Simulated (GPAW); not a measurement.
Entries from a set of simulations; values are calculated unless marked as measured.

**Near-edge structure at the Mg K edge of Sr2MgReO6 (I4/m)**

It takes space group I4/m (No. 87, tetragonal). Conventional cell: a = 5.621 Å, b = 5.621 Å, c = 8.036 Å, α = 90.00°, β = 90.00°, γ = 90.00°. Nearest to Re lie 6 O at 1.94 to 1.95 Å. Sr has 12 O at 2.65 to 3.01 Å nearest. Mg has 6 O at 2.07 Å nearest. Nearest to O lie 1 Re at 1.94 Å and 1 Mg at 2.07 Å and 4 Sr at 2.65 to 3.01 Å. Nearest to O lie 1 Re at 1.95 Å and 1 Mg at 2.07 Å and 4 Sr at 2.81 Å. Farther neighbours and most contacts between anions are not listed.

```
method                                          : X-ray absorption from dipole matrix elements to empty bands, plane-wave PAW LDA (and 1 further level or step)
program                                         : GPAW 26.7.0
settings of one run                             : absorber element Mg, edge K, core hole XCH, cutoff 500 eV, 6×6×6 k-mesh, smearing width 0.1 eV, charge keyword -1 e, hole distance 5.621 Å, k mesh spectrum 8×8×8, empty bands 84, core width tabulated 0.36 eV
cost                                            : 4 runs, 7.4 min in all on 4 MPI ranks of Arm Neoverse V2, shared host (the runs of this entry)
notes                                           : The primitive cell holds an odd number of electrons, so a spin-paired run has to come out metallic; that is right for a metal, but some such compounds are magnetic or distorted insulators. The holes are only 5.6 Å apart, so the shape is probably not converged with cell size; no larger cell was run here. The structure is a computed Materials Project entry and may be a hypothetical form.
absorber and edge                               : Mg K, atom 4 of the ground-state input (counted from 1)
surroundings                                    : 6 O at 2.07 Å (octahedral, site symmetry 4/m)
highest intensity below 16 eV                   : 9.2 eV above the zero, height 4.24
photon energy of the zero, with the added terms : 1294.6 eV (raw 1307.5 eV; LDA puts this hole about 6 eV below PBE, itself good to a few eV)
```

The Mg K edge of atom 4, with 6 O at 2.07 Å (octahedral, site symmetry 4/m), has its highest intensity of the first 16 eV at 9.2 eV above the zero, near 1304 eV in photon energy (LDA puts this hole about 6 eV below PBE, itself good to a few eV), 4.2 times the mean level of the first 20 eV (Gaussian full width 0.9 eV up to 4 eV, rising linearly to 3.5 eV at 25 eV). At the Mg K edge of atom 4 polarisation matters most near 9.6 eV, where the curves differ by 0.3 on this scale.

[Logs are printed without paths, hosts, clocks, repeated set-up lines and the standing remarks that a program may print on its own settings, such as how far it seeks lower states.]

[Hosts, paths, dates, database ids (printed as entryN), source tags and the programs' standing remarks are cut or masked in the printed files.]

[Lists of maxima count a maximum above −3 eV only where it reaches 4 % of the highest in the window and stands out from its surroundings by 2 % of it (1.5 % where it reaches 55 %); shoulders and weaker maxima are passed over, and of the rest the first, up to two pre-edge ones and the few strongest are named.]
